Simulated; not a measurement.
# Calculated records

### MgNi3C: which magnetic order is lowest

The structure is cubic, space group Pm-3m (No. 221). The conventional cell has a = 3.809 Å, b = 3.809 Å, c = 3.809 Å, α = 90.00°, β = 90.00°, γ = 90.00°. Nearest to Mg lie 12 Ni at 2.69 Å. Ni has 2 C at 1.90 Å and 8 Ni at 2.69 Å and 4 Mg at 2.69 Å nearest. Nearest to C lie 6 Ni at 1.90 Å. Farther neighbours are not listed.

```
method                    : PBEsol; plane-wave spin-polarised DFT, collinear, PAW, self-consistent single point; PAW set soft_1 (and 1 further level or step)
program                   : unnamed code
settings of one run       : cutoff 420 eV, 10×10×10 k-mesh, Fermi-Dirac occupations, smearing width 0.1 eV, search for lower states off, start orbitals atoms, PAW set soft 1
cost                      : 2 runs, 26 s in all on 4 threads of Arm Neoverse V1, shared host (the runs of this entry)
notes                     : The program’s warnings: seeded moment not kept. Functional: PBEsol. The cell is a database entry; whether it is the phase that this substance takes at low temperature was not checked, so the results belong to this structure alone. The program’s own search for lower states was off in the run that this rests on.
lowest state found        : non-magnetic
starts that kept a moment : 0 of 2
```

None of the 2 starts keeps a moment, so these runs find no magnetism at this level; orders in larger cells may still exist. The runs' energies spread over under 0.001 meV an atom.

[Logs and program files are shortened in this print: banners, set-up blocks, solver, clock and traceback lines can be left out without a mark of their own.]

[Logs are printed without paths, hosts, clocks, repeated set-up lines and the standing remarks that a program may print on its own settings, such as how far it seeks lower states.]

[Hosts, paths, dates, database ids (printed as entryN), source tags and the programs' standing remarks are cut or masked in the printed files.]

[Where a cell is said to come from a database of computed structures, the database is the Materials Project.]
